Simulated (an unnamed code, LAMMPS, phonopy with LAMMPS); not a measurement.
# WS2 (P-3m1): interatomic potentials against DFT phonons

How near do fitted potentials come to DFT for the vibrations of WS2 (P-3m1)?

Method: DFT LDA, scalar-relativistic, plane waves, PAW (first level), in the unnamed code.

Most raw output is cut from this account.

## 1. Set-up

The structure is trigonal, space group P-3m1 (No. 164). Conventional cell: a = 3.183 Å, b = 3.183 Å, c = 23.669 Å, α = 90.00°, β = 90.00°, γ = 120.00°. Nearest to W lie 6 S at 2.41 Å. S has 3 W at 2.41 Å nearest. Nearest to S lie 3 W at 2.41 Å. Farther neighbours and most contacts between anions are not listed.

Coordinates:

```cif
data_structure
_symmetry_space_group_name_H-M 'P 1'
_symmetry_Int_Tables_number 1
_cell_length_a 3.1832
_cell_length_b 3.1832
_cell_length_c 23.6688
_cell_angle_alpha 90.000
_cell_angle_beta 90.000
_cell_angle_gamma 120.000
_cell_volume 207.70
loop_
_atom_site_label
_atom_site_type_symbol
_atom_site_fract_x
_atom_site_fract_y
_atom_site_fract_z
_atom_site_occupancy
W1 W 0.33333 0.66667 0.63732 1
W2 W 0.66667 0.33333 0.36268 1
S3 S 0.33333 0.66667 0.29682 1
S4 S 0.66667 0.33333 0.57144 1
S5 S 0.33333 0.66667 0.42856 1
S6 S 0.66667 0.33333 0.70318 1
```

## 2. A probe with smearing

A cheap run with smearing and empty bands tells whether the crystal has a gap, which sets the smearing width and the k meshes later on.

input.yaml

```yaml
crystal:
  lattice:
    - [3.18320856, 0.0, 0.0]
    - [-1.59160428, 2.75673948, 0.0]
    - [0.0, 0.0, 23.66876325]
  atoms:
    - { symbol: W, position: [0.33333333, 0.66666667, 0.63731754] }
    - { symbol: W, position: [0.66666667, 0.33333333, 0.36268246] }
    - { symbol: S, position: [0.33333333, 0.66666667, 0.29681611] }
    - { symbol: S, position: [0.66666667, 0.33333333, 0.57144183] }
    - { symbol: S, position: [0.33333333, 0.66666667, 0.42855817] }
    - { symbol: S, position: [0.66666667, 0.33333333, 0.70318389] }
kpoints:
  mp_grid: { grid: [6, 6, 1] }
hamiltonian:
  xc: lda
scf:
  occupations: { method: gaussian, width: 0.1 }
output:
  forces: true
  stress: true
  eigenvalues: true
```

Command:

```console
$ dft run input.yaml --threads 2 --pin off --max-ram 5120MiB --backend cpu --events-out ev --progress --plain --runs-dir out
```

Elapsed: 1.9 s, on 2 threads of Arm Neoverse V2, shared host; peak memory 0.42 GiB.

Numbers from this step:

```yaml
pressure: -2.984 GPa
gap_on_the_k_mesh: 1.430 eV
volume_per_atom: 34.62 Å³
```

A gap of 1.4 eV opens on this mesh, so the crystal is taken as an insulator; the start stands at -3.0 GPa.

## 3. Relaxation

Harmonic phonons need atoms free of forces, and the cell at zero pressure is wanted, so the reference level first brings cell and atoms to rest.

input.yaml, the sections that differ from step 2:

```yaml
kpoints:
  mp_grid: { grid: [9, 9, 1] }
scf:
  occupations: { method: gaussian, width: 0.02 }
output:
  forces: true
  stress: true
  eigenvalues: true
  write_density: true
  write_potential: true
  elf: true
  volumetric_format: npy
relax:
  adjacent_minimum: "off"
  f_tol: 0.005
  max_steps: 80
  cell: { stress_tol: 0.05 }
# crystal, hamiltonian: as in step 2
```

Wall time 17 s (2 threads); peak memory 0.46 GiB; 32 s of CPU time.

Relaxation path:

| step | energy less that of the first step (eV) | largest force component (eV/Å) | pressure (GPa) | volume (Å³) |
| --- | --- | --- | --- | --- |
| 1 | 0.0000 | 0.3924 | -2.99 | 207.70 |
| 2 | -0.0182 | 0.1772 | 1.83 | 189.94 |
| 3 | -0.1051 | 0.0874 | -0.34 | 198.38 |
| 4 | -0.1054 | 0.0226 | -0.12 | 198.40 |
| 5 | -0.1062 | 0.0029 | -0.01 | 197.48 |
| 6* | -0.1054 | 0.0029 | -0.01 | 197.48 |

Relaxation steps marked * repeat the geometry before them on a plane-wave basis chosen anew for their cell, so energy and pressure can jump there.

Forces are held to the 12 operations that the run works with; a distortion that breaks them can't arise in this run.

| conventional cell, symmetrised | before | after | change |
| --- | --- | --- | --- |
| a (Å) | 3.183 | 3.126 | -1.8 % |
| b (Å) | 3.183 | 3.126 | -1.8 % |

The atoms that moved most (Å, along periodic axes as changes of fractional coordinates times the final cell, across vacuum about the mean position):

| atom | dx | dy | dz | length |
| --- | --- | --- | --- | --- |
| S4 | 0.000 | 0.000 | -0.213 | 0.213 |
| S5 | 0.000 | 0.000 | 0.213 | 0.213 |
| W1 | 0.000 | 0.000 | -0.210 | 0.210 |
| W2 | 0.000 | 0.000 | 0.210 | 0.210 |
| S3 | 0.000 | 0.000 | 0.209 | 0.209 |
| S6 | 0.000 | 0.000 | -0.209 | 0.209 |

Final coordinates:

```xyz
6
Lattice="3.1261 0.0000 0.0000 -1.5631 2.7073 0.0000 0.0000 0.0000 23.3333" Properties=species:S:1:pos:R:3
W     0.0000    1.8049   14.7072
W     1.5631    0.9024    8.6261
S     0.0000    1.8049    7.0661
S     1.5631    0.9024   13.1445
S     0.0000    1.8049   10.1888
S     1.5631    0.9024   16.2671
```

Numbers from this step:

* pressure: -0.009647 GPa
* gap on the k-mesh: 1.439 eV
* volume per atom: 32.91 Å³

## 4. Tight relaxation

Linear response wants forces and stress near zero, so the relaxation is tightened. Mesh or smearing change with it, which can move the cell a little.

input.yaml, the sections that differ from step 3:

```yaml
crystal:
  lattice:
    - [3.1261403774, 0.0, 0.0]
    - [-1.5630701887, 2.7073169826, 0.0]
    - [0.0, 0.0, 23.3332752415]
  atoms:
    - { symbol: W, position: [0.3333333333, 0.6666666667, 0.6303091693] }
    - { symbol: W, position: [0.6666666667, 0.3333333333, 0.3696908307] }
    - { symbol: S, position: [0.3333333333, 0.6666666667, 0.3028347577] }
    - { symbol: S, position: [0.6666666667, 0.3333333333, 0.5633372327] }
    - { symbol: S, position: [0.3333333333, 0.6666666667, 0.4366627673] }
    - { symbol: S, position: [0.6666666667, 0.3333333333, 0.6971652423] }
scf:
  occupations: { method: fixed }
relax:
  adjacent_minimum: "off"
  f_tol: 0.001
  max_steps: 60
  cell: { stress_tol: 0.01 }
# kpoints, hamiltonian, output: as in step 3
```

Elapsed: 9.6 s, on 2 threads; peak memory 0.46 GiB; 19 s of CPU time.

Little changed from the start: no atom moved by 0.005 Å and no cell edge by 0.1 %.

Worked out from the results:

```yaml
pressure: 8.31e-4 GPa
gap_on_the_k_mesh: 1.431 eV
```

The pressure is down to 8.3e-4 GPa, small enough for phonons.

## 5. Reference phonons by linear response

Linear response needs no supercell and no finite shift, so it serves as the reference. The field response is left out, so that neither side holds an LO-TO term.

input.yaml

```yaml
crystal:
  lattice:
    - [3.1261000556, 0.0, 0.0]
    - [-1.5630500278, 2.7072820629, 0.0]
    - [0.0, 0.0, 23.330216522]
  atoms:
    - { symbol: W, position: [0.3333333333, 0.6666666667, 0.6301305625] }
    - { symbol: W, position: [0.6666666667, 0.3333333333, 0.3698694375] }
    - { symbol: S, position: [0.3333333333, 0.6666666667, 0.3030043918] }
    - { symbol: S, position: [0.6666666667, 0.3333333333, 0.5631539355] }
    - { symbol: S, position: [0.3333333333, 0.6666666667, 0.4368460645] }
    - { symbol: S, position: [0.6666666667, 0.3333333333, 0.6969956082] }
kpoints:
  mp_grid: { grid: [12, 12, 1] }
hamiltonian:
  xc: lda
scf:
  occupations: { method: fixed }
output:
  eigenvalues: true
phonons:
  method: dfpt
  qmesh: [4, 4, 1]
  temperatures: { t_max: 1000, t_step: 50 }
  qpath:
    path:
      - [[0.0, 0.0, 0.0], [0.5, 0.0, 0.0], [0.33333333, 0.33333333, 0.0], [0.0, 0.0, 0.0], [0.0, 0.0, 0.5], [0.5, 0.0, 0.5], [0.33333333, 0.33333333, 0.5], [0.0, 0.0, 0.5]]
      - [[0.5, 0.0, 0.5], [0.5, 0.0, 0.0]]
      - [[0.33333333, 0.33333333, 0.5], [0.33333333, 0.33333333, 0.0]]
    npoints: 12
```

It took 9.7 min on 2 threads; peak memory 2 GiB.

Worked out from the results:

```
gap on the k-mesh                                                  : 1.329 eV
sum-rule residual before enforcement                               : 1.24e-5 eV/Å²
lowest frequency on the path                                       : 0 cm⁻¹
share of modes beyond 3i cm⁻¹ on the dense interpolated mesh       : 0
mean frequency                                                     : 284.8 cm⁻¹
Debye temperature (second moment)                                  : 571 K
logarithmic mean frequency                                         : 250.2 cm⁻¹
highest optical zone-centre mode (no LO-TO term)                   : 442.1 cm⁻¹
lowest optical zone-centre mode                                    : 20.08 cm⁻¹
lowest mode on the q mesh (acoustic ones at the zone centre apart) : 20.08 cm⁻¹
zero-point energy per atom                                         : 52.97 meV
heat capacity at 300 K                                             : 21.01 J/(mol atoms K)
vibrational entropy at 300 K                                       : 22.51 J/(mol atoms K)
```

Frequencies (cm⁻¹) at each irreducible wavevector; negative means imaginary. Frequencies by wavevector:

| q (fractions) | star | mode 1 | mode 2 | mode 3 | mode 4 | mode 16 | mode 17 | mode 18 |
| --- | --- | --- | --- | --- | --- | --- | --- | --- |
| 0 0 0 | 1 | 0 | 0 | 0 | 20.08 | 422 | 440.8 | 442.1 |
| 0 0.25 0 | 6 | 78.45 | 79.98 | 97.99 | 99.9 | 401.3 | 413.8 | 415.8 |
| 0 -0.5 0 | 3 | 131.2 | 132.5 | 142.2 | 145.2 | 374.5 | 410.4 | 410.5 |
| 0.25 0.25 0 | 6 | 135.5 | 137.6 | 149.1 | 150.4 | 367.8 | 403.3 | 404.6 |

No LO-TO term; unit eigenvectors of the mass-weighted matrix. The modes at Γ (shares of kinetic energy by element, %):

| mode | frequency (cm⁻¹) | W % | S % |
| --- | --- | --- | --- |
| 1 | 0.0 | 74 | 26 |
| 2 | 0.0 | 74 | 26 |
| 3 | 0.0 | 74 | 26 |
| 4 | 20.1 | 74 | 26 |
| 5 | 20.1 | 74 | 26 |
| 6 | 31.4 | 75 | 25 |
| 7 | 298.4 | 0 | 100 |
| 8 | 298.4 | 0 | 100 |
| 9 | 299.7 | 0 | 100 |
| 10 | 299.7 | 0 | 100 |
| 11 | 359.4 | 26 | 74 |
| 12 | 359.4 | 26 | 74 |
| 13 | 359.4 | 26 | 74 |
| 14 | 359.4 | 26 | 74 |
| 15 | 419.9 | 0 | 100 |
| 16 | 422.0 | 0 | 100 |
| 17 | 440.8 | 26 | 74 |
| 18 | 442.1 | 25 | 75 |

Displacements in mode 5 (20.1 cm⁻¹), the largest set to 1:
```
W1  -0.05  0.99  0.00
W2   0.05 -0.99  0.00
S3   0.05 -1.00  0.00
S4  -0.05  0.98  0.00
S5   0.05 -0.98  0.00
S6  -0.05  1.00  0.00
```

Displacements in mode 6 (31.4 cm⁻¹), the largest set to 1:
```
W1   0.00  0.00  1.00
W2   0.00  0.00 -1.00
S3   0.00  0.00 -1.00
S4   0.00  0.00  0.97
S5   0.00  0.00 -0.97
S6   0.00  0.00  1.00
```

The lowest mode on the 4×4×1 mesh, acoustic ones at Γ apart, lies at 20 cm⁻¹.

## 6. Relaxing the cell, LAMMPS modified Stillinger-Weber (dichalcogenides)

A level has its own equilibrium cell, which is sought here. A fitted potential has no electrons, so forces cost next to nothing and the supercell can be larger; its curvature is only as good as its fit.

This step: modified Stillinger-Weber (dichalcogenides) interatomic potential (LAMMPS 22 Jul 2025).

relax.py

```python
import os
import numpy as np
from ase.io import read, write
from ase.calculators.lammpslib import LAMMPSlib
from ase.constraints import FixSymmetry
from ase.optimize import BFGS
from ase.filters import FrechetCellFilter

def calculator(label):
    return LAMMPSlib(lmpcmds=['pair_style sw/mod maxdelcs 0.25 0.35', 'pair_coeff * * tmd.sw.mod W S'],
                     atom_types={'W': 1, 'S': 2}, lammps_header=['units metal', 'atom_style atomic', 'atom_modify map array sort 0 0'], log_file=label + '.lammps', keep_alive=True)

atoms = read('POSCAR')
atoms.set_constraint(FixSymmetry(atoms, symprec=1e-3))
atoms.calc = calculator('relax')
opt = BFGS(FrechetCellFilter(atoms), trajectory='relax.traj')
if not opt.run(fmax=0.002, steps=80):
    raise RuntimeError('relaxation not converged')
print('cell', atoms.cell.cellpar().round(4), 'volume per atom', round(atoms.get_volume() / len(atoms), 4))
```

POSCAR

```
W  S 
 1.0000000000000000
     3.1261000555584504    0.0000000000000000   -0.0000000000000000
    -1.5630500277792252    2.7072820628855632    0.0000000000000000
    -0.0000000000000000    0.0000000000000000   23.3302165220171993
 W   S  
   2   4
Direct
  0.3333333333333333  0.6666666666666666  0.6301305625087652
  0.6666666666666665  0.3333333333333333  0.3698694374912349
  0.3333333333333333  0.6666666666666666  0.3030043917732243
  0.6666666666666665  0.3333333333333333  0.5631539354908391
  0.3333333333333333  0.6666666666666666  0.4368460645091609
  0.6666666666666665  0.3333333333333333  0.6969956082267756
```

Command:

```console
$ python relax.py
```

Hardly anything moved in the relaxation; the energy changed by under 0.2 meV an atom.

Numbers from this step:

```yaml
volume_per_atom: 32.97 Å³
```

Its volume is 0.2 % above that of the first level.

## 7. Displaced cells, LAMMPS modified Stillinger-Weber (dichalcogenides) (own cell)

Moving one atom of a 4×4×1 supercell by 0.02 Å and reading all forces gives a row of force constants; symmetry keeps the number of cells small.

forces.py

```python
import os
import numpy as np
from ase.io import read, write
from ase.calculators.lammpslib import LAMMPSlib
from glob import glob

def calculator(label):
    return LAMMPSlib(lmpcmds=['pair_style sw/mod maxdelcs 0.25 0.35', 'pair_coeff * * tmd.sw.mod W S'],
                     atom_types={'W': 1, 'S': 2}, lammps_header=['units metal', 'atom_style atomic', 'atom_modify map array sort 0 0'], log_file=label + '.lammps', keep_alive=True)

forces = []
for name in sorted(glob('POSCAR-*')):
    atoms = read(name, format='vasp')
    atoms.calc = calculator(name.replace('POSCAR', 'disp'))
    forces.append(atoms.get_forces())
    print(name, 'energy', round(atoms.get_potential_energy(), 6), 'eV  largest force', round(float(abs(forces[-1]).max()), 5), 'eV/A', flush=True)
np.save('forces.npy', np.array(forces))
```

POSCAR

```
W  S 
 1.0000000000000000
     3.1282254201127251    0.0000000000000000    0.0000000000000000
    -1.5641127100563630    2.7091226825818682    0.0000000000000000
     0.0000000000000000    0.0000000000000000   23.3396503999999965
 W   S  
   2   4
Direct
  0.3333333333333333  0.6666666666666666  0.6300935000000000
  0.6666666666666665  0.3333333333333333  0.3699065000000000
  0.3333333333333333  0.6666666666666666  0.3028860000000000
  0.6666666666666665  0.3333333333333333  0.5630724999999999
  0.3333333333333333  0.6666666666666666  0.4369275000000000
  0.6666666666666665  0.3333333333333333  0.6971139999999999
```

displace.py

```python
import phonopy
from phonopy.interface.calculator import read_crystal_structure, write_supercells_with_displacements

cell, info = read_crystal_structure('POSCAR', interface_mode='vasp')
ph = phonopy.Phonopy(cell, supercell_matrix=[4, 4, 1], primitive_matrix='P')
ph.generate_displacements(distance=0.02)
write_supercells_with_displacements('vasp', ph.supercell, ph.supercells_with_displacements)
ph.save('phonopy_disp.yaml')
print(len(ph.supercells_with_displacements), 'displaced supercells of', len(ph.supercell), 'atoms')
```

Command:

```console
$ python displace.py
$ python forces.py
```

The largest force components lie between 0.35 and 0.65 eV/Å.

(Part 1 of 3 ends here.)

[Host names and launcher messages were left out of these logs when they were recorded.]

[Logs are printed without paths, hosts, clocks, repeated set-up lines and the standing remarks that a program may print on its own settings, such as how far it seeks lower states.]

[Hosts, paths, dates, database ids (printed as entryN), source tags and the programs' standing remarks are cut or masked in the printed files.]
